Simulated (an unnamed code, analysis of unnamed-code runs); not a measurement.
**The vacancy V_B in BN (P6_3/mmc) at charge −1**

Aim: the structure, spin and electronic states of V_B in BN (P6_3/mmc) with charge −1. The model is a cell of 96 host atoms with 1 B taken out.

Main program and level: unnamed code; plane-wave PAW DFT, PBEsol; relaxation and single points of a defect supercell at fixed charge in a uniform background.

## Step 1: The structure

The cell holds 95 atoms: 47 B and 48 N. Cell: a = 8.674 Å, b = 8.674 Å, c = 13.322 Å, α = 90.0°, β = 90.0°, γ = 120.0°. It derives from BN (space group P6_3/mmc). Nearest the centre at fractional (0.500, 0.667, 0.375): N82 at 1.45 Å, N81 at 1.45 Å, N36 at 1.45 Å, B76 at 2.50 Å, B30 at 2.50 Å, B6 at 2.50 Å, B29 at 2.50 Å, B77 at 2.50 Å. The cell carries charge −1.

The host's dielectric constants go in as inputs: (4.79, 4.79, 2.73) for the electrons alone, (6.56, 6.56, 3.17) with the ions, from a response run on this crystal (DFPT, PBEsol) at that run's own cell.

The cell's shortest repeat is 8.7 Å.

Spin is on, and the cell's moment is fixed at 2 μB.

## Step 2: Relaxation, PBEsol

Random displacements of about 0.05 Å break the site symmetry at the start, so that the relaxation can reach a distorted minimum if there is one. Forces are taken at the zone centre alone. The cell holds 1 electron more than the neutral one, with a uniform background that keeps it neutral on the whole. The moment is locked at 2 μB to get this spin state; other moments, where tried, are runs of their own.

File qm1_M2.relax_smeared/input.yaml:

```yaml
crystal:
  lattice:
    - [3.756, 2.168528, 0.0]
    - [-3.756, 2.168528, 0.0]
    - [0.0, 0.0, 6.661]
  atoms:
    - { symbol: B, position: [0.0, 0.66666667, 0.25] }
    - { symbol: B, position: [0.33333333, 0.33333333, 0.25] }
    - { symbol: B, position: [0.66666667, 0.0, 0.25] }
    - { symbol: B, position: [0.0, 0.33333333, 0.75] }
    - { symbol: B, position: [0.33333333, 0.0, 0.75] }
    - { symbol: B, position: [0.66666667, 0.66666667, 0.75] }
    - { symbol: "N", position: [0.0, 0.33333333, 0.25] }
    - { symbol: "N", position: [0.33333333, 0.0, 0.25] }
    - { symbol: "N", position: [0.66666667, 0.66666667, 0.25] }
    - { symbol: "N", position: [0.0, 0.66666667, 0.75] }
    - { symbol: "N", position: [0.33333333, 0.33333333, 0.75] }
    - { symbol: "N", position: [0.66666667, 0.0, 0.75] }
  supercell: [2, 2, 2]
  defects: [{ vacancy: 75 }]
total_charge: -1
basis:
  ecutwfc: 420
  xc_grid: 2
hamiltonian:
  xc: pbesol
kpoints:
  mp_grid: { grid: [1, 1, 1] }
magnetization:
  spin_polarized: true
  initial_magnetization: 2
  spin_locking: { lock_magnetization: hard }
scf:
  occupations: { method: fermi_dirac, width: 0.01 }
  max_iter: 80
output:
  forces: true
  charged_corrections: { epsilon: [4.79, 4.79, 2.73], static_epsilon: [6.56, 6.56, 3.17] }
relax:
  f_tol: 0.01
  max_steps: 80
  random_displacement: { amplitude: 0.05, seed: 7 }
checkpoint:
  write: "../qm1_M2.relax_smeared.run"
  compress: false
  write_wavefunctions: true
  write_every: 100000
```

Run with:

```
$ dft run input.yaml --threads 4 --pin off --max-ram 7536MiB --backend cpu --events-out ev --progress --plain --runs-dir out
```

Numbers of over 12 decimals in the logs are rounded to 6 here.

Output:

```text
[... repeated set-up lines and file paths are left out, and long positions are rounded to six places ...]
Engine: dft, x86_64-unknown-linux-gnu
Pseudopotentials: kind: paw
Pseudopotential: B, paw, valence charge 3, recommended cutoff 420 eV (normal), B.paw
Pseudopotential: N, paw, valence charge 5, recommended cutoff 420 eV (normal), N.paw
Functional definition: PBEsol
  exchange = pbesol_x
  correlation = pbesol_c
Crystal: 95 atoms, lattice volume = 868.061 Å³
Basis set: ecut = 420 eV, 17007 PW (Γ), exchange–correlation on 120×120×180 points (8 copies of the dense FFT grid, shifted against one another)
Bands: 287, of which v1, the nominal top of the filled ones, is band 191 counted from 1 (190 counted from 0)
Symmetry: 1 space group operations
k-points: 1
Non-local potential: B, projectors of the file, l = 0: 2, l = 1: 2, l = 2: 1
Non-local potential: N, projectors of the file, l = 0: 2, l = 1: 2, l = 2: 1
PAW form: soft (Blöchl's): semilocal exchange-correlation on the pseudo side does not see the compensation charge
PAW frozen core: B, regenerated for the run's functional, and the local potential with it (the file was generated under x = pbe(κ = 0.804, μ = 0.219515), c = pbe(β = 0.066725))
PAW frozen core: N, regenerated for the run's functional, and the local potential with it (the file was generated under x = pbe(κ = 0.804, μ = 0.219515), c = pbe(β = 0.066725))
PAW one-centre angular grid: B, 110 points (default); XC on 64 Gauss nodes
PAW one-centre angular grid: N, 110 points (default); XC on 64 Gauss nodes
Starting moments: Σ|m| = 2 μB on 95 of 95 sites
Initial wavefunctions: pseudopotential atomic-orbital guess
Functional: x = pbesol(κ = 0.804, μ = 0.123457), c = pbesol(β = 0.046)
SCF iter   1: F=—  HF=-25503.767024 eV  |F-HF|=—  |Δ(HF+E_count)|=         —  Δρ=7.10e-2 (↑7.03e-2 ↓7.10e-2)  dr2=1.64e2  dr2_m=1.24e0  M=2.000 μB ∫|m|=2.039 μB  β_m=0.30  ethr=3.10e-3  ⟨swp⟩=6.0  Hψ=2600  notcnv=0  defer=86
preconditioner: auto → Resta (q_TF=auto, 2.379 Å⁻¹)  ε∞=3.2  [insulator: Δε(μ)=0.408 eV  Ē_g=16.562 eV  σ=0.010 eV  W_gap=1.00  n_scr=196 (ndim 8)  ℏωp=24.6 eV  f_vac=0.000  D(μ)=0.00/eV (n_scr^D=0)  ε∞_Penn≈3.2]
spin=Collinear: Resta preconditioning applied to the charge; magnetization (m = ρ↑ − ρ↓) channel mixes plain (no charge-response kernel on spin).
SCF iter   2: F=—  HF=-25465.693206 eV  |F-HF|=—  |Δ(HF+E_count)|=    3.81e1  Δρ=4.18e-2 (↑4.14e-2 ↓4.18e-2)  dr2=5.55e1  dr2_m=6.15e-1  M=2.000 μB ∫|m|=2.040 μB  β_m=0.48  ethr=3.10e-3  ⟨swp⟩=2.0  Hψ=1054  notcnv=0  defer=180
SCF iter   3: F=—  HF=-25446.549101 eV  |F-HF|=—  |Δ(HF+E_count)|=    1.91e1  Δρ=1.27e-2 (↑1.25e-2 ↓1.27e-2)  dr2=4.43e0  dr2_m=6.45e-2  M=2.000 μB ∫|m|=2.102 μB  β_m=0.63  ethr=3.10e-3  ⟨swp⟩=2.0  Hψ=788  notcnv=0  defer=180
SCF iter   4: F=—  HF=-25445.131084 eV  |F-HF|=—  |Δ(HF+E_count)|=    1.42e0  Δρ=2.12e-3 (↑2.00e-3 ↓2.12e-3)  dr2=1.45e-1  dr2_m=1.65e-3  M=2.000 μB ∫|m|=2.168 μB  β_m=0.79  ethr=1.16e-3  ⟨swp⟩=3.0  Hψ=1056  notcnv=0  defer=180
SCF iter   5: F=—  HF=-25445.200589 eV  |F-HF|=—  |Δ(HF+E_count)|=   6.95e-2  Δρ=1.85e-3 (↑1.23e-3 ↓1.85e-3)  dr2=9.10e-2  dr2_m=1.72e-3  M=2.000 μB ∫|m|=2.186 μB  β_m=0.69  ethr=3.79e-5  ⟨swp⟩=2.5  Hψ=730  notcnv=0  defer=180
SCF iter   6: F=—  HF=-25445.197645 eV  |F-HF|=—  |Δ(HF+E_count)|=   2.94e-3  Δρ=4.15e-4 (↑3.59e-4 ↓4.15e-4)  dr2=3.80e-3  dr2_m=6.27e-5  M=2.000 μB ∫|m|=2.192 μB  β_m=0.71  ethr=2.38e-5  ⟨swp⟩=2.5  Hψ=708  notcnv=0  defer=180
SCF iter   7: F=—  HF=-25445.199534 eV  |F-HF|=—  |Δ(HF+E_count)|=   1.89e-3  Δρ=1.24e-4 (↑1.20e-4 ↓1.24e-4)  dr2=4.04e-4  dr2_m=3.23e-6  M=2.000 μB ∫|m|=2.193 μB  β_m=0.73  ethr=9.94e-7  ⟨swp⟩=2.0  Hψ=850  notcnv=0  defer=180
SCF iter   8: F=—  HF=-25445.200831 eV  |F-HF|=—  |Δ(HF+E_count)|=   1.30e-3  Δρ=4.94e-5 (↑4.73e-5 ↓4.94e-5)  dr2=7.29e-5  dr2_m=4.01e-7  M=2.000 μB ∫|m|=2.193 μB  β_m=0.73  ethr=1.06e-7  ⟨swp⟩=2.0  Hψ=837  notcnv=0  defer=180
SCF iter   9: F=—  HF=-25445.200889 eV  |F-HF|=—  |Δ(HF+E_count)|=   5.77e-5  Δρ=1.54e-5 (↑1.33e-5 ↓1.54e-5)  dr2=6.44e-6  dr2_m=6.00e-8  M=2.000 μB ∫|m|=2.193 μB  β_m=0.67  ethr=1.91e-8  ⟨swp⟩=2.0  Hψ=720  notcnv=0  defer=180
SCF iter  10: F=-25445.200893 eV  HF=-25445.200893 eV  |F-HF|=2.67e-7  |Δ(HF+E_count)|=   3.91e-6  Δρ=4.96e-6 (↑4.17e-6 ↓4.96e-6)  dr2=5.56e-7  dr2_m=1.25e-8  M=2.000 μB ∫|m|=2.193 μB  ethr=6.54e-10  ⟨swp⟩=4.0  Hψ=1390  notcnv=0
SCF 1 converged in 10 iterations: F = -25445.200893 eV  dr2 = 5.56e-7
  greatest PAW one-centre occupation: 0.825 electrons in one spin orbital (limit 2), on the N atom at site 81 (counted from 0), in its partial waves of l = 0
relax step   1: F+E_penalty+E_count = -25445.20089328 eV  Δ(F+E_penalty+E_count) = +0.000e0 eV  max|allowed force component| = 4.756e0 eV/Å  Δτ_max = 0.0000 Å  (10 SCF iters, dr2 threshold 2.50e-6 eV, accepted)
[... the SCF cycles and remarks between the steps are left out from here to the last step ...]
relax step   2: F+E_penalty+E_count = -25448.97826129 eV  Δ(F+E_penalty+E_count) = -3.777e0 eV  max|allowed force component| = 2.385e0 eV/Å  Δτ_max = 0.1497 Å  (7 SCF iters, dr2 threshold 1.00e-4 eV, accepted)
relax step   3: F+E_penalty+E_count = -25450.11602035 eV  Δ(F+E_penalty+E_count) = -1.138e0 eV  max|allowed force component| = 6.063e-1 eV/Å  Δτ_max = 0.2000 Å  (8 SCF iters, dr2 threshold 1.00e-4 eV, accepted)
relax step   4: F+E_penalty+E_count = -25450.18993578 eV  Δ(F+E_penalty+E_count) = -7.392e-2 eV  max|allowed force component| = 1.125e-1 eV/Å  Δτ_max = 0.1689 Å  (8 SCF iters, dr2 threshold 2.38e-5 eV, accepted)
relax step   5: F+E_penalty+E_count = -25450.24084433 eV  Δ(F+E_penalty+E_count) = -5.091e-2 eV  max|allowed force component| = 1.142e-1 eV/Å  Δτ_max = 0.1182 Å  (9 SCF iters, dr2 threshold 7.91e-7 eV, accepted)
relax step   6: F+E_penalty+E_count = -25450.24749169 eV  Δ(F+E_penalty+E_count) = -6.647e-3 eV  max|allowed force component| = 3.031e-2 eV/Å  Δτ_max = 0.0287 Å  (8 SCF iters, dr2 threshold 8.15e-7 eV, accepted)
relax step   7: F+E_penalty+E_count = -25450.24788227 eV  Δ(F+E_penalty+E_count) = -3.906e-4 eV  max|allowed force component| = 1.169e-2 eV/Å  Δτ_max = 0.0084 Å  (8 SCF iters, accepted)
SCF iter   1: F=—  HF=-25450.247417 eV  |F-HF|=—  |Δ(HF+E_count)|=         —  Δρ=2.15e-4 (↑2.10e-4 ↓2.15e-4)  dr2=1.52e-3  dr2_m=5.98e-6  M=2.000 μB ∫|m|=2.210 μB  β_m=0.30  ethr=4.29e-6  ⟨swp⟩=4.0  Hψ=1320  notcnv=0  defer=180
SCF iter   2: F=—  HF=-25450.247129 eV  |F-HF|=—  |Δ(HF+E_count)|=   2.88e-4  Δρ=1.46e-4 (↑1.43e-4 ↓1.46e-4)  dr2=6.02e-4  dr2_m=3.17e-6  M=2.000 μB ∫|m|=2.210 μB  β_m=0.57  ethr=3.97e-7  ⟨swp⟩=1.0  Hψ=662  notcnv=0  defer=180
SCF iter   3: F=—  HF=-25450.246975 eV  |F-HF|=—  |Δ(HF+E_count)|=   1.53e-4  Δρ=1.98e-5 (↑1.84e-5 ↓1.98e-5)  dr2=2.15e-5  dr2_m=1.66e-7  M=2.000 μB ∫|m|=2.210 μB  β_m=0.79  ethr=1.58e-7  ⟨swp⟩=2.0  Hψ=664  notcnv=0  defer=180
SCF iter   4: F=—  HF=-25450.247938 eV  |F-HF|=—  |Δ(HF+E_count)|=   9.63e-4  Δρ=2.15e-5 (↑1.34e-5 ↓2.15e-5)  dr2=1.22e-5  dr2_m=2.81e-7  M=2.000 μB ∫|m|=2.210 μB  β_m=0.62  ethr=5.64e-9  ⟨swp⟩=2.0  Hψ=706  notcnv=0  defer=180
SCF iter   5: F=—  HF=-25450.247936 eV  |F-HF|=—  |Δ(HF+E_count)|=   2.38e-6  Δρ=3.14e-6 (↑3.09e-6 ↓3.14e-6)  dr2=4.88e-7  dr2_m=1.18e-9  M=2.000 μB ∫|m|=2.210 μB  β_m=0.81  ethr=3.20e-9  ⟨swp⟩=2.0  Hψ=725  notcnv=0  defer=180
SCF iter   6: F=-25450.247936 eV  HF=-25450.247936 eV  |F-HF|=5.68e-9  |Δ(HF+E_count)|=   5.82e-8  Δρ=1.31e-6 (↑1.27e-6 ↓1.31e-6)  dr2=6.26e-8  dr2_m=2.72e-10  M=2.000 μB ∫|m|=2.210 μB  ethr=2.62e-11  ⟨swp⟩=3.5  Hψ=1347  notcnv=0
SCF 8 converged in 6 iterations: F = -25450.247936 eV  dr2 = 6.26e-8
relax step   8: F+E_penalty+E_count = -25450.24793585 eV  Δ(F+E_penalty+E_count) = -5.358e-5 eV  max|allowed force component| = 5.888e-3 eV/Å  Δτ_max = 0.0031 Å  (6 SCF iters, accepted)
NSCF: frozen V_eff on 1 k-points
the search or the solves at the SCF's close may have found levels that the self-consistency loop had missed (the run counts none). By its estimate they hold under 1e-12 electrons; where the run keeps them, the occupations were computed again with them
the band table was solved once a step of the walk had ended and its energy, with any forces and stress, was formed, with the checks that follow a solve (2756 applications of the Hamiltonian). They found nothing against the state; [...]
SCF converged after 6 iterations
Stability checked in part: among states of this total moment the steps that led to this state did not find it unstable. No probe was made; neither looks for a lower state of another moment (fixed_total_moment; see scf.lower_state_search)
Magnetization: 2.0000 μB (192.0000 up, 190.0000 down)
Absolute magnetization: 2.2123 μB (∫|ρ↑−ρ↓|, with the PAW one-centre terms)
Spin contamination: 0.0084 ħ² per cell (⟨S²⟩ above its minimum at these occupations)
Per-site moments (μB) at R_I (Å): [(-4.937215934152886e-5, 0.595822), (-4.9500992974153305e-5, 0.595825), (-4.931993640777281e-5, 0.595807), [... 92 left out ...]
Free energy (F): -25450.247936 eV
Harris-Foulkes:  -25450.247936 eV  (|F-HF|=5.68e-9)
Internal energy: -25450.247936 eV  (E = F + TS)
E sigma→0 (E₀):  -25450.247936 eV
Fermi energy:    6.203169 (↑ 6.997041, ↓ 6.195719) eV
--- Per-component energies (eV) ---
  E_band       = -963.716295
  E_kinetic    = 8738.378677
  E_local      = -16698.791164  (includes V_loc(G=0)·N_el)
  E_nonlocal   = 2778.363049
  E_hartree    = 5373.698907
  E_xc         = -4354.063019
  E_vxc        = -5427.838567  (∫ρ·V_xc dr)
  E_paw        = -9474.126214  (= ΣΔE_a)
  E_vpaw       = -1101.229235  (= ΣTr[D̂ρ^β])
  E_aug_tail   = 0.004747  (compensation charges beyond the density's cutoff)
  E_ewald      = -11815.753076
  E_core_change = 2.040157  (= ΣΔE_core)
  E_smearing   = -0.000000  (= −TS)
  E_closure    = -0.000000  (closes the sum)
  E_deformation_potential = -13.415567  (in the stress; not in F)
  Σ components = -25450.247936   (vs F -25450.247936, Δ=0.00e0)
--- Forces (eV/Å), atoms counted from 1 ---
  atom   1  B     -0.00040509    -0.00041482     0.00070427
  atom   2  B      0.00017131     0.00039825     0.00095081
  [... 3 atoms left out ...]
  atom   6  B     -0.00339287    -0.00286778     0.00054335
  [... 22 atoms left out ...]
  atom  29  B      0.00436787    -0.00418603     0.00050193
  atom  30  B      0.00205208    -0.00398736    -0.00050384
  [... 4 atoms left out ...]
  atom  35  N     -0.00150667     0.00122870     0.00126270
  atom  36  N     -0.00011483     0.00588713    -0.00368678
  [... 16 atoms left out ...]
  atom  53  B      0.00342648    -0.00019263    -0.00015938
  [... 22 atoms left out ...]
  atom  76  B     -0.00266831    -0.00400448    -0.00045672
  atom  77  B     -0.00312256    -0.00143854    -0.00042642
  [... 3 atoms left out ...]
  atom  81  N     -0.00467786     0.00253433     0.00193346
  atom  82  N      0.00475181     0.00183383     0.00296679
  [... 13 atoms left out ...]
  max |Σ_I F_I| component: 3.81e-5 eV/Å
--- Charged-cell corrections in eV (Makov–Payne, q = -1.000 e, ε = [6.560, 6.560, 3.170]) ---
  F (periodic)     = -25450.247936  (uncorrected; the corrections below are reported, never added to it)
  E_corr1          = +0.280647  (monopole, q²α_M/2ε̄L, of the cell on which ε is isotropic)
  F Makov-Payne    = -25449.967288  (F + E_corr1; no measured alignment; for a localised charge, not one spread in a band: unchecked)
  no potential alignment in this run, which stands beside a crystal: run the host's input off dft write-host-input, and read the two finished runs by dft place-levels (neither reads a slab, a wire or a sheet, whose cell leaves a vacuum)
--- Band table (eV) ---
  k-point 0 ↑: bands = ["-13.5788", "-13.1973", "-13.1869", "-12.3599", [... 279 left out ...] "16.3277", "16.3306", "16.4300", "16.4302"]
  k-point 0 ↓: bands = ["-13.5788", "-13.1975", "-13.1858", "-12.2827", [... 279 left out ...] "16.3280", "16.3313", "16.4397", "16.4398"]
--- Relaxed structure (8 steps of the walk, 8 accepted, 0 SCFs on fresh bases) ---
  F+E_penalty+E_count = -25450.24793585 eV   max|allowed force component| = 5.888e-3 eV/Å
  atoms:
    - { symbol: B, position: [0.000189, 0.332979, 0.130062] }
    - { symbol: B, position: [0.166841, 0.166330, 0.130060] }
    [... 3 atoms left out ...]
    - { symbol: B, position: [0.335263, 0.335687, 0.375265] }
    [... 22 atoms left out ...]
    - { symbol: B, position: [0.169558, 0.501401, 0.375240] }
    - { symbol: B, position: [0.334309, 0.830818, 0.374836] }
    [... 4 atoms left out ...]
    - { symbol: N, position: [0.165262, 0.666106, 0.374948] }
    - { symbol: N, position: [0.326256, 0.492388, 0.375802] }
    [... 16 atoms left out ...]
    - { symbol: B, position: [0.665634, -0.003521, 0.374905] }
    [... 22 atoms left out ...]
    - { symbol: B, position: [0.664684, 0.500439, 0.374783] }
    - { symbol: B, position: [0.830351, 0.831773, 0.374822] }
    [... 3 atoms left out ...]
    - { symbol: N, position: [0.499971, 0.839700, 0.374579] }
    - { symbol: N, position: [0.673576, 0.666106, 0.374370] }
    [... 13 atoms left out ...]
```

Run time: 41 s. Hardware: 4 threads of Intel Xeon 6975P-C (Granite Rapids), shared host; peak memory 1.7 GiB; 2.6 min of CPU time.

Relaxation path:

| step | energy less that of the first step (eV) | largest force component (eV/Å) |
| --- | --- | --- |
| 1 | 0.0000 | 4.7560 |
| 2 | -3.7774 | 2.3854 |
| 3 | -4.9151 | 0.6063 |
| 4 | -4.9890 | 0.1125 |
| 5 | -5.0400 | 0.1142 |
| 6 | -5.0466 | 0.0303 |
| 7 | -5.0470 | 0.0117 |
| 8 | -5.0470 | 0.0059 |

The atoms that moved most (Å, from the sites as typed, ahead of the random displacement, the mean shift of all atoms taken out):

| atom | dx | dy | dz | length |
| --- | --- | --- | --- | --- |
| B74 | -0.002 | -0.001 | 0.084 | 0.084 |
| B73 | 0.003 | -0.001 | 0.084 | 0.084 |
| B27 | 0.000 | 0.003 | 0.083 | 0.083 |
| B39 | 0.000 | 0.003 | -0.083 | 0.083 |
| B84 | 0.002 | -0.002 | -0.082 | 0.082 |
| B85 | -0.003 | -0.002 | -0.082 | 0.082 |
| B63 | 0.000 | -0.001 | -0.072 | 0.072 |
| B49 | 0.000 | 0.001 | 0.071 | 0.071 |

The largest force component ends at 0.0059 eV/Å, within the tolerance of 0.01 eV/Å. The energy fell by 5.05 eV, counted from the randomly displaced start.

The atoms nearest to the centre after the run:

| atom | distance (Å) |
| --- | --- |
| N81 | 1.501 |
| N82 | 1.508 |
| N36 | 1.509 |
| B53 | 2.478 |
| B30 | 2.478 |
| B77 | 2.482 |
| B29 | 2.482 |
| B76 | 2.486 |
| B6 | 2.486 |

[end of part 1 of 2]

[Logs are printed without paths, hosts, clocks, repeated set-up lines and the standing remarks that a program may print on its own settings, such as how far it seeks lower states.]

[Hosts, paths, dates, database ids (printed as entryN), source tags and the programs' standing remarks are cut or masked in the printed files.]

[A defect's name tells the site on which it was built; relaxed atoms can leave that site.]

[For some hosts the program warned that the k-mesh of the response run may be too coarse for force constants and the static dielectric constant; such warnings are not shown here.]
